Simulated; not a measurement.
# Pulling apart: apex to apex contact, between Pt (111) faces with pyramids, part 3 of 6

Aim: conductance and force as the electrodes are drawn apart.

The experiment to be reproduced. Histograms of clean platinum break junctions at 4.2 K peak at 1.4 to 1.8 G0 for contacts of one atom (Smit et al., Nature (2002), arXiv:cond-mat/0208407).

DFT PBE, plane waves, PAW; relaxation of a junction, electrodes held but for their tips (the session's first sound run).

So far, conductance of the junction (G₀): step 3 (the open system, displacement -1 Å) 2.28.

## Step 5: Transmission, displacement -0.7 Å

This step: DFT PBE, plane waves, PAW; transmission of a junction between electrodes.

The transmission is computed for this geometry in the same way.

The input, input.yaml:

```yaml
crystal:
  lattice:
    - [8.4216417639, 0.0, 0.0]
    - [4.210820882, 7.2933557091, 0.0]
    - [0.0, 0.0, 22.1343263677]
  atoms:
    - { symbol: Pt, position: [0.722222222, 0.722222222, 0.0] }
    - { symbol: Pt, position: [0.722222222, 0.055555556, 0.0] }
    - { symbol: Pt, position: [0.722222222, 0.388888889, 0.0] }
    - { symbol: Pt, position: [0.055555556, 0.722222222, 0.0] }
    - { symbol: Pt, position: [0.0555555557, 0.0555555557, 0.0] }
    - { symbol: Pt, position: [0.0555555557, 0.3888888887, 0.0] }
    - { symbol: Pt, position: [0.388888889, 0.722222222, 0.0] }
    - { symbol: Pt, position: [0.3888888887, 0.0555555557, 0.0] }
    - { symbol: Pt, position: [0.388888889, 0.388888889, 0.0] }
    - { symbol: Pt, position: [0.8333333333, 0.8333333333, 0.103553211] }
    - { symbol: Pt, position: [0.833333333, 0.166666667, 0.103553211] }
    - { symbol: Pt, position: [0.833333333, 0.5, 0.103553211] }
    - { symbol: Pt, position: [0.166666667, 0.833333333, 0.103553211] }
    - { symbol: Pt, position: [0.1666666667, 0.1666666667, 0.103553211] }
    - { symbol: Pt, position: [0.166666667, 0.5, 0.103553211] }
    - { symbol: Pt, position: [0.5, 0.833333333, 0.103553211] }
    - { symbol: Pt, position: [0.5, 0.166666667, 0.103553211] }
    - { symbol: Pt, position: [0.5, 0.5, 0.103553211] }
    - { symbol: Pt, position: [0.9444444443, 0.9444444443, 0.207106422] }
    - { symbol: Pt, position: [0.944444444, 0.277777778, 0.207106422] }
    - { symbol: Pt, position: [0.9444444443, 0.6111111113, 0.207106422] }
    - { symbol: Pt, position: [0.277777778, 0.944444444, 0.207106422] }
    - { symbol: Pt, position: [0.277777778, 0.277777778, 0.207106422] }
    - { symbol: Pt, position: [0.277777778, 0.611111111, 0.207106422] }
    - { symbol: Pt, position: [0.6111111113, 0.9444444443, 0.207106422] }
    - { symbol: Pt, position: [0.611111111, 0.277777778, 0.207106422] }
    - { symbol: Pt, position: [0.611111111, 0.611111111, 0.207106422] }
    - { symbol: Pt, position: [0.3897171278, 0.3897171278, 0.3033507754] }
    - { symbol: Pt, position: [0.7205657444, 0.3897171278, 0.3033507754] }
    - { symbol: Pt, position: [0.3897171278, 0.7205657444, 0.3033507754] }
    - { symbol: Pt, position: [0.5, 0.5, 0.39406146] }
    - { symbol: Pt, position: [0.5, 0.5, 0.502385329] }
    - { symbol: Pt, position: [0.6102828722, 0.6102828722, 0.5930960136] }
    - { symbol: Pt, position: [0.2794342556, 0.6102828722, 0.5930960136] }
    - { symbol: Pt, position: [0.6102828722, 0.2794342556, 0.5930960136] }
    - { symbol: Pt, position: [0.388888889, 0.388888889, 0.689340367] }
    - { symbol: Pt, position: [0.388888889, 0.722222222, 0.689340367] }
    - { symbol: Pt, position: [0.3888888887, 0.0555555557, 0.689340367] }
    - { symbol: Pt, position: [0.722222222, 0.388888889, 0.689340367] }
    - { symbol: Pt, position: [0.722222222, 0.722222222, 0.689340367] }
    - { symbol: Pt, position: [0.722222222, 0.055555556, 0.689340367] }
    - { symbol: Pt, position: [0.0555555557, 0.3888888887, 0.689340367] }
    - { symbol: Pt, position: [0.055555556, 0.722222222, 0.689340367] }
    - { symbol: Pt, position: [0.0555555557, 0.0555555557, 0.689340367] }
    - { symbol: Pt, position: [0.5, 0.5, 0.792893578] }
    - { symbol: Pt, position: [0.5, 0.833333333, 0.792893578] }
    - { symbol: Pt, position: [0.5, 0.166666667, 0.792893578] }
    - { symbol: Pt, position: [0.833333333, 0.5, 0.792893578] }
    - { symbol: Pt, position: [0.8333333333, 0.8333333333, 0.792893578] }
    - { symbol: Pt, position: [0.833333333, 0.166666667, 0.792893578] }
    - { symbol: Pt, position: [0.166666667, 0.5, 0.792893578] }
    - { symbol: Pt, position: [0.166666667, 0.833333333, 0.792893578] }
    - { symbol: Pt, position: [0.1666666667, 0.1666666667, 0.792893578] }
    - { symbol: Pt, position: [0.611111111, 0.611111111, 0.896446789] }
    - { symbol: Pt, position: [0.6111111113, 0.9444444443, 0.896446789] }
    - { symbol: Pt, position: [0.611111111, 0.277777778, 0.896446789] }
    - { symbol: Pt, position: [0.9444444443, 0.6111111113, 0.896446789] }
    - { symbol: Pt, position: [0.9444444443, 0.9444444443, 0.896446789] }
    - { symbol: Pt, position: [0.944444444, 0.277777778, 0.896446789] }
    - { symbol: Pt, position: [0.277777778, 0.611111111, 0.896446789] }
    - { symbol: Pt, position: [0.277777778, 0.944444444, 0.896446789] }
    - { symbol: Pt, position: [0.277777778, 0.277777778, 0.896446789] }
kpoints:
  mp_grid: { grid: [4, 4, 1] }
scf:
  occupations: { method: fermi_dirac, width: 0.1 }
hamiltonian:
  xc: pbe
output:
  transmission:
    leads: [[53, 0]]
    e_range: [-0.28, 0.28]
    de: 0.035
    kmesh: [4, 4]
  write_potential: true
  write_density: true
  volumetric_format: npy
```

On the command line:

```bash
> dft run input.yaml --threads 8 --pin off --max-ram 20480MiB --backend cpu --events-out ev --progress --plain --runs-dir out
```

Numbers of over 12 decimals in the logs are rounded to 6 here.

Output:

```text
[...]
Crystal: 62 atoms, lattice volume = 1359.535 Å³
Basis set: ecut = 420 eV, 26623 PW (Γ)
Bands: 670, of which v1, the nominal top of the filled ones, is band 558 counted from 1 (557 counted from 0)
Symmetry: 12 space group operations
[...]
k-points: 4 of 16
[...]
SCF iter   1: F=—  HF=-776412.160869 eV  |F-HF|=—  |Δ(HF+E_count)|=         —  Δρ=1.79e-2  dr2=8.74e1  ethr=1.77e-3  ⟨swp⟩=6.2  Hψ=9166  notcnv=0  defer=182
[...]
SCF iter  11: F=-776411.555079 eV  HF=-776411.555079 eV  |F-HF|=5.04e-8  |Δ(HF+E_count)|=   1.90e-8  Δρ=1.28e-6  dr2=5.75e-8  ethr=8.96e-12  ⟨swp⟩=12.2  Hψ=10338  notcnv=0
SCF 1 converged in 11 iterations: F = -776411.555079 eV  dr2 = 5.75e-8
[...]
transmission: 18 of 160 steps passed
transmission: 32 of 160 steps passed
[...]
transmission: 160 of 160 steps passed
[...]
SCF converged after 11 iterations
Free energy (F): -776411.555079 eV
[...]
Internal energy: -776408.000591 eV  (E = F + TS)
E sigma→0 (E₀):  -776409.777835 eV
Entropy (-TS):   -3.554488 eV (-57.330 meV/atom)
Fermi energy:    14.272940 eV
[...]
--- Band table (eV) ---
  k-point 0: bands = [... 554 lower, 13.9196, 13.9445, 13.9960, 13.9960, 14.0015, 14.0015, 14.0077, 14.0159, ... 108 higher]
  k-point 1: bands = [... 554 lower, 14.1693, 14.1809, 14.1862, 14.1993, 14.2020, 14.2245, 14.2336, 14.2622, ... 108 higher]
  k-point 2: bands = [... 554 lower, 14.2772, 14.2861, 14.3048, 14.3151, 14.3523, 14.3687, 14.4049, 14.4126, ... 108 higher]
  k-point 3: bands = [... 554 lower, 14.2419, 14.2618, 14.2701, 14.3229, 14.3435, 14.3721, 14.3746, 14.3963, ... 108 higher]
--- Transmission ---
  basis      : 547 plane waves across, 40 finite elements along
  points     : 4, standing for a mesh of 4 x 4
[...]
filled         : 24.5 meV over the level at which it is neutral
    channels       : 1.606250e1 a spin
[...]
junction   : crystal 0 to crystal 0, -0.45 to 19.39 Å
    transmission   : 1.760282e0 a spin
[...]
resistance     : 3.6929e-3 Ω µm² beyond half of each lead's own
```

Elapsed: 26 min, on 8 threads of Arm Neoverse V1, shared host; peak memory 13 GiB; 3 h of CPU time.

Numbers from this step:

```
energy at zero smearing                                      : -776409.7778 eV
transmission at the energy nearest the Fermi level, one spin : 1.760
step of the lead's Hamiltonian                               : 65.8 meV
conductance of the junction                                  : 1.878 G₀
conductance of the bulk lead, a 3×3 cell, mean over the mesh : 14.77 G₀
channels of the bulk lead, one spin, mean over the mesh      : 16.06
```

The transmission, one spin by energy, zero at the Fermi level:

```csv
energy (eV),"transmission, one spin"
-0.280,2.40
-0.245,2.25
-0.210,2.28
-0.175,2.39
-0.140,2.24
-0.105,2.12
-0.070,2.07
-0.035,1.96
0.000,1.76
0.035,1.78
0.070,2.00
0.105,2.16
0.140,2.33
0.175,2.52
0.210,2.45
0.245,2.38
0.280,2.21
```

The conductance is 1.88 G₀. The conductance is 0.82 times that of the last run that gave one. The lead's Hamiltonian steps by 65.8 meV, which the program calls too much for a lead. The largest term of the program's error estimate is 58 %, from the steps of its leads' Hamiltonians or their offsets.

## Step 6: Relaxation of the scattering region, displacement -0.4 Å

This step: DFT PBE, plane waves, PAW; relaxation of a junction, electrodes held but for their tips.

The electrodes are moved to a displacement of -0.4 Å, starting from the last relaxed geometry, with the added length put in thirds behind each tip atom and into one gap between the tips; the free atoms then relax.

The cell differs from the one that the last finished run ended in (c 22.134 → 22.434 Å).

The input, input.yaml:

```yaml
crystal:
  lattice:
    - [8.4216417639, 0.0, 0.0]
    - [4.210820882, 7.2933557091, 0.0]
    - [0.0, 0.0, 22.4343263677]
  atoms:
    - { symbol: Pt, position: [0.722222222, 0.722222222, 0.0] }
    - { symbol: Pt, position: [0.722222222, 0.055555556, 0.0] }
    - { symbol: Pt, position: [0.722222222, 0.388888889, 0.0] }
    - { symbol: Pt, position: [0.055555556, 0.722222222, 0.0] }
    - { symbol: Pt, position: [0.055555556, 0.055555556, 0.0] }
    - { symbol: Pt, position: [0.055555556, 0.388888889, 0.0] }
    - { symbol: Pt, position: [0.388888889, 0.722222222, 0.0] }
    - { symbol: Pt, position: [0.388888889, 0.055555556, 0.0] }
    - { symbol: Pt, position: [0.388888889, 0.388888889, 0.0] }
    - { symbol: Pt, position: [0.833333333, 0.833333333, 0.10216846] }
    - { symbol: Pt, position: [0.833333333, 0.166666667, 0.10216846] }
    - { symbol: Pt, position: [0.833333333, 0.5, 0.10216846] }
    - { symbol: Pt, position: [0.166666667, 0.833333333, 0.10216846] }
    - { symbol: Pt, position: [0.166666667, 0.166666667, 0.10216846] }
    - { symbol: Pt, position: [0.166666667, 0.5, 0.10216846] }
    - { symbol: Pt, position: [0.5, 0.833333333, 0.10216846] }
    - { symbol: Pt, position: [0.5, 0.166666667, 0.10216846] }
    - { symbol: Pt, position: [0.5, 0.5, 0.10216846] }
    - { symbol: Pt, position: [0.944444444, 0.944444444, 0.204336919] }
    - { symbol: Pt, position: [0.944444444, 0.277777778, 0.204336919] }
    - { symbol: Pt, position: [0.944444444, 0.611111111, 0.204336919] }
    - { symbol: Pt, position: [0.277777778, 0.944444444, 0.204336919] }
    - { symbol: Pt, position: [0.277777778, 0.277777778, 0.204336919] }
    - { symbol: Pt, position: [0.277777778, 0.611111111, 0.204336919] }
    - { symbol: Pt, position: [0.611111111, 0.944444444, 0.204336919] }
    - { symbol: Pt, position: [0.611111111, 0.277777778, 0.204336919] }
    - { symbol: Pt, position: [0.611111111, 0.611111111, 0.204336919] }
    - { symbol: Pt, position: [0.389717128, 0.389717128, 0.299294258] }
    - { symbol: Pt, position: [0.720565744, 0.389717128, 0.299294258] }
    - { symbol: Pt, position: [0.389717128, 0.720565744, 0.299294258] }
    - { symbol: Pt, position: [0.5, 0.5, 0.393249381] }
    - { symbol: Pt, position: [0.5, 0.5, 0.504582159] }
    - { symbol: Pt, position: [0.610282872, 0.610282872, 0.598537282] }
    - { symbol: Pt, position: [0.279434256, 0.610282872, 0.598537282] }
    - { symbol: Pt, position: [0.610282872, 0.279434256, 0.598537282] }
    - { symbol: Pt, position: [0.388888889, 0.388888889, 0.693494621] }
    - { symbol: Pt, position: [0.388888889, 0.722222222, 0.693494621] }
    - { symbol: Pt, position: [0.388888889, 0.055555556, 0.693494621] }
    - { symbol: Pt, position: [0.722222222, 0.388888889, 0.693494621] }
    - { symbol: Pt, position: [0.722222222, 0.722222222, 0.693494621] }
    - { symbol: Pt, position: [0.722222222, 0.055555556, 0.693494621] }
    - { symbol: Pt, position: [0.055555556, 0.388888889, 0.693494621] }
    - { symbol: Pt, position: [0.055555556, 0.722222222, 0.693494621] }
    - { symbol: Pt, position: [0.055555556, 0.055555556, 0.693494621] }
    - { symbol: Pt, position: [0.5, 0.5, 0.795663081] }
    - { symbol: Pt, position: [0.5, 0.833333333, 0.795663081] }
    - { symbol: Pt, position: [0.5, 0.166666667, 0.795663081] }
    - { symbol: Pt, position: [0.833333333, 0.5, 0.795663081] }
    - { symbol: Pt, position: [0.833333333, 0.833333333, 0.795663081] }
    - { symbol: Pt, position: [0.833333333, 0.166666667, 0.795663081] }
    - { symbol: Pt, position: [0.166666667, 0.5, 0.795663081] }
    - { symbol: Pt, position: [0.166666667, 0.833333333, 0.795663081] }
    - { symbol: Pt, position: [0.166666667, 0.166666667, 0.795663081] }
    - { symbol: Pt, position: [0.611111111, 0.611111111, 0.89783154] }
    - { symbol: Pt, position: [0.611111111, 0.944444444, 0.89783154] }
    - { symbol: Pt, position: [0.611111111, 0.277777778, 0.89783154] }
    - { symbol: Pt, position: [0.944444444, 0.611111111, 0.89783154] }
    - { symbol: Pt, position: [0.944444444, 0.944444444, 0.89783154] }
    - { symbol: Pt, position: [0.944444444, 0.277777778, 0.89783154] }
    - { symbol: Pt, position: [0.277777778, 0.611111111, 0.89783154] }
    - { symbol: Pt, position: [0.277777778, 0.944444444, 0.89783154] }
    - { symbol: Pt, position: [0.277777778, 0.277777778, 0.89783154] }
kpoints:
  mp_grid: { grid: [2, 2, 1] }
scf:
  occupations: { method: fermi_dirac, width: 0.1 }
hamiltonian:
  xc: pbe
relax:
  constraints:
    - { sites: [0, 1, 2, 3, 4, 5, 6, 7, 8, 9, 10, 11, 12, 13, 14, 15, 16, 17, 18, 19, 20, 21, 22, 23, 24, 25, 26, 35, 36, 37, 38, 39, 40, 41, 42, 43, 44, 45, 46, 47, 48, 49, 50, 51, 52, 53, 54, 55, 56, 57, 58, 59, 60, 61] }
  f_tol: 0.06
  max_steps: 35
basis:
  ecutwfc: "350 eV"
```

Output:

```text
[...]
Crystal: 62 atoms, lattice volume = 1377.962 Å³
Basis set: ecut = 350 eV, 20451 PW (Γ), exchange–correlation on 108×108×288 points (8 copies of the dense FFT grid, shifted against one another)
Bands: 670, of which v1, the nominal top of the filled ones, is band 558 counted from 1 (557 counted from 0)
Symmetry: 12 space group operations
[...]
k-points: 2 of 4
[...]
- { symbol: Pt, position: [0.055556, 0.388889, 1.4516131475613807e-10] }
    - { symbol: Pt, position: [0.388888889, 0.722222, 1.4516131475613807e-10] }
    - { symbol: Pt, position: [0.388889, 0.055556, 1.4516131475613807e-10] }
[...]
- { symbol: Pt, position: [0.944444444, 0.277778, 0.897832] }
    - { symbol: Pt, position: [0.277777778, 0.611111111, 0.897832] }
    - { symbol: Pt, position: [0.277777778, 0.944444, 0.897832] }
    - { symbol: Pt, position: [0.277778, 0.277778, 0.897832] }
[key lines of the parts left out:]
SCF converged after 4 iterations
Free energy (F): -776413.246755 eV
Fermi energy:    13.975589 eV
```

Elapsed: 77 s, on 8 threads; peak memory 5.2 GiB.

Relaxation path:

```csv
step,energy less that of the first step (eV),largest force component (eV/Å)
1,0.0000,0.3539
2,-0.0462,0.3369
3,-0.0599,0.0170
4,-0.0599,0.0172
```

The run keeps the 12 symmetry operations that it works with, so distortions that break them were not tested.

The atoms that moved most (Å):

```csv
atom,dx,dy,dz,length
Pt30,0.000,-0.029,0.032,0.043
Pt29,-0.025,0.015,0.032,0.043
Pt28,0.025,0.015,0.032,0.043
Pt35,0.000,0.029,-0.032,0.043
Pt33,-0.025,-0.015,-0.032,0.043
Pt34,0.025,-0.015,-0.032,0.043
Pt31,0.000,0.000,0.015,0.015
Pt32,0.000,0.000,-0.015,0.015
```

The largest force component on a free atom ends at 0.017 eV/Å, under the limit of 0.06. 

## Step 7: Transmission between the leads, displacement -0.4 Å

This step: DFT PBE, plane waves, PAW; transmission of a junction between electrodes.

The transmission is computed for this geometry in the same way.

The input, input.yaml:

```yaml
crystal:
  lattice:
    - [8.4216417639, 0.0, 0.0]
    - [4.210820882, 7.2933557091, 0.0]
    - [0.0, 0.0, 22.4343263677]
  atoms:
    - { symbol: Pt, position: [0.722222222, 0.722222222, 1.0e-10] }
    - { symbol: Pt, position: [0.722222222, 0.055555556, 1.0e-10] }
    - { symbol: Pt, position: [0.722222222, 0.388888889, 1.0e-10] }
    - { symbol: Pt, position: [0.055555556, 0.722222222, 1.0e-10] }
    - { symbol: Pt, position: [0.0555555557, 0.0555555557, 1.0e-10] }
    - { symbol: Pt, position: [0.0555555557, 0.3888888887, 1.0e-10] }
    - { symbol: Pt, position: [0.388888889, 0.722222222, 1.0e-10] }
    - { symbol: Pt, position: [0.3888888887, 0.0555555557, 1.0e-10] }
    - { symbol: Pt, position: [0.388888889, 0.388888889, 1.0e-10] }
    - { symbol: Pt, position: [0.8333333333, 0.8333333333, 0.1021684596] }
    - { symbol: Pt, position: [0.833333333, 0.166666667, 0.1021684596] }
    - { symbol: Pt, position: [0.833333333, 0.5, 0.1021684596] }
    - { symbol: Pt, position: [0.166666667, 0.833333333, 0.1021684596] }
    - { symbol: Pt, position: [0.1666666667, 0.1666666667, 0.1021684596] }
    - { symbol: Pt, position: [0.166666667, 0.5, 0.1021684596] }
    - { symbol: Pt, position: [0.5, 0.833333333, 0.1021684596] }
    - { symbol: Pt, position: [0.5, 0.166666667, 0.1021684596] }
    - { symbol: Pt, position: [0.5, 0.5, 0.1021684596] }
    - { symbol: Pt, position: [0.9444444443, 0.9444444443, 0.2043369191] }
    - { symbol: Pt, position: [0.944444444, 0.277777778, 0.2043369191] }
    - { symbol: Pt, position: [0.9444444443, 0.6111111113, 0.2043369191] }
    - { symbol: Pt, position: [0.277777778, 0.944444444, 0.2043369191] }
    - { symbol: Pt, position: [0.277777778, 0.277777778, 0.2043369191] }
    - { symbol: Pt, position: [0.277777778, 0.611111111, 0.2043369191] }
    - { symbol: Pt, position: [0.6111111113, 0.9444444443, 0.2043369191] }
    - { symbol: Pt, position: [0.611111111, 0.277777778, 0.2043369191] }
    - { symbol: Pt, position: [0.611111111, 0.611111111, 0.2043369191] }
    - { symbol: Pt, position: [0.3917333895, 0.3917333895, 0.3007144584] }
    - { symbol: Pt, position: [0.716533221, 0.3917333895, 0.3007144584] }
    - { symbol: Pt, position: [0.3917333895, 0.716533221, 0.3007144584] }
    - { symbol: Pt, position: [0.5, 0.5, 0.393938833] }
    - { symbol: Pt, position: [0.5, 0.5, 0.5038927073] }
    - { symbol: Pt, position: [0.6082666105, 0.6082666105, 0.5971170818] }
    - { symbol: Pt, position: [0.283466779, 0.6082666105, 0.5971170818] }
    - { symbol: Pt, position: [0.6082666105, 0.283466779, 0.5971170818] }
    - { symbol: Pt, position: [0.388888889, 0.388888889, 0.6934946211] }
    - { symbol: Pt, position: [0.388888889, 0.722222222, 0.6934946211] }
    - { symbol: Pt, position: [0.3888888887, 0.0555555557, 0.6934946211] }
    - { symbol: Pt, position: [0.722222222, 0.388888889, 0.6934946211] }
    - { symbol: Pt, position: [0.722222222, 0.722222222, 0.6934946211] }
    - { symbol: Pt, position: [0.722222222, 0.055555556, 0.6934946211] }
    - { symbol: Pt, position: [0.0555555557, 0.3888888887, 0.6934946211] }
    - { symbol: Pt, position: [0.055555556, 0.722222222, 0.6934946211] }
    - { symbol: Pt, position: [0.0555555557, 0.0555555557, 0.6934946211] }
    - { symbol: Pt, position: [0.5, 0.5, 0.7956630806] }
    - { symbol: Pt, position: [0.5, 0.833333333, 0.7956630806] }
    - { symbol: Pt, position: [0.5, 0.166666667, 0.7956630806] }
    - { symbol: Pt, position: [0.833333333, 0.5, 0.7956630806] }
    - { symbol: Pt, position: [0.8333333333, 0.8333333333, 0.7956630806] }
    - { symbol: Pt, position: [0.833333333, 0.166666667, 0.7956630806] }
    - { symbol: Pt, position: [0.166666667, 0.5, 0.7956630806] }
    - { symbol: Pt, position: [0.166666667, 0.833333333, 0.7956630806] }
    - { symbol: Pt, position: [0.1666666667, 0.1666666667, 0.7956630806] }
    - { symbol: Pt, position: [0.611111111, 0.611111111, 0.8978315401] }
    - { symbol: Pt, position: [0.6111111113, 0.9444444443, 0.8978315401] }
    - { symbol: Pt, position: [0.611111111, 0.277777778, 0.8978315401] }
    - { symbol: Pt, position: [0.9444444443, 0.6111111113, 0.8978315401] }
    - { symbol: Pt, position: [0.9444444443, 0.9444444443, 0.8978315401] }
    - { symbol: Pt, position: [0.944444444, 0.277777778, 0.8978315401] }
    - { symbol: Pt, position: [0.277777778, 0.611111111, 0.8978315401] }
    - { symbol: Pt, position: [0.277777778, 0.944444444, 0.8978315401] }
    - { symbol: Pt, position: [0.277777778, 0.277777778, 0.8978315401] }
kpoints:
  mp_grid: { grid: [4, 4, 1] }
scf:
  occupations: { method: fermi_dirac, width: 0.1 }
hamiltonian:
  xc: pbe
output:
  transmission:
    leads: [[53, 0]]
    e_range: [-0.28, 0.28]
    de: 0.035
    kmesh: [4, 4]
  write_potential: true
  write_density: true
  volumetric_format: npy
```

Output:

```text
[...]
Crystal: 62 atoms, lattice volume = 1377.962 Å³
Basis set: ecut = 420 eV, 26913 PW (Γ)
Bands: 670, of which v1, the nominal top of the filled ones, is band 558 counted from 1 (557 counted from 0)
Symmetry: 12 space group operations
[...]
k-points: 4 of 16
[...]
--- Transmission ---
  basis      : 547 plane waves across, 40 finite elements along
  points     : 4, standing for a mesh of 4 x 4
[...]
filled         : 25.4 meV over the level at which it is neutral
    channels       : 1.606250e1 a spin
[...]
junction   : crystal 0 to crystal 0, -0.45 to 19.69 Å
    transmission   : 1.419109e0 a spin
[...]
resistance     : 4.6344e-3 Ω µm² beyond half of each lead's own
[key lines of the parts left out:]
SCF converged after 11 iterations
Free energy (F): -776411.454607 eV
Fermi energy:    13.994895 eV
```

Wall time 28 min (8 threads); peak memory 12 GiB; 3.2 h of CPU time.

The conductance is 1.53 G₀. The conductance is 0.82 times that of the last run that gave one. The lead's Hamiltonian steps by 65.5 meV, which the program calls too much for a lead. The largest term of the program's error estimate is over 1000 %, from the steps of its leads' Hamiltonians or their offsets.

[end of part 3 of 6]

[Logs are printed without paths, hosts, clocks, repeated set-up lines and the standing remarks that a program may print on its own settings, such as how far it seeks lower states.]

[Hosts, paths, dates, database ids (printed as entryN), source tags and the programs' standing remarks are cut or masked in the printed files.]
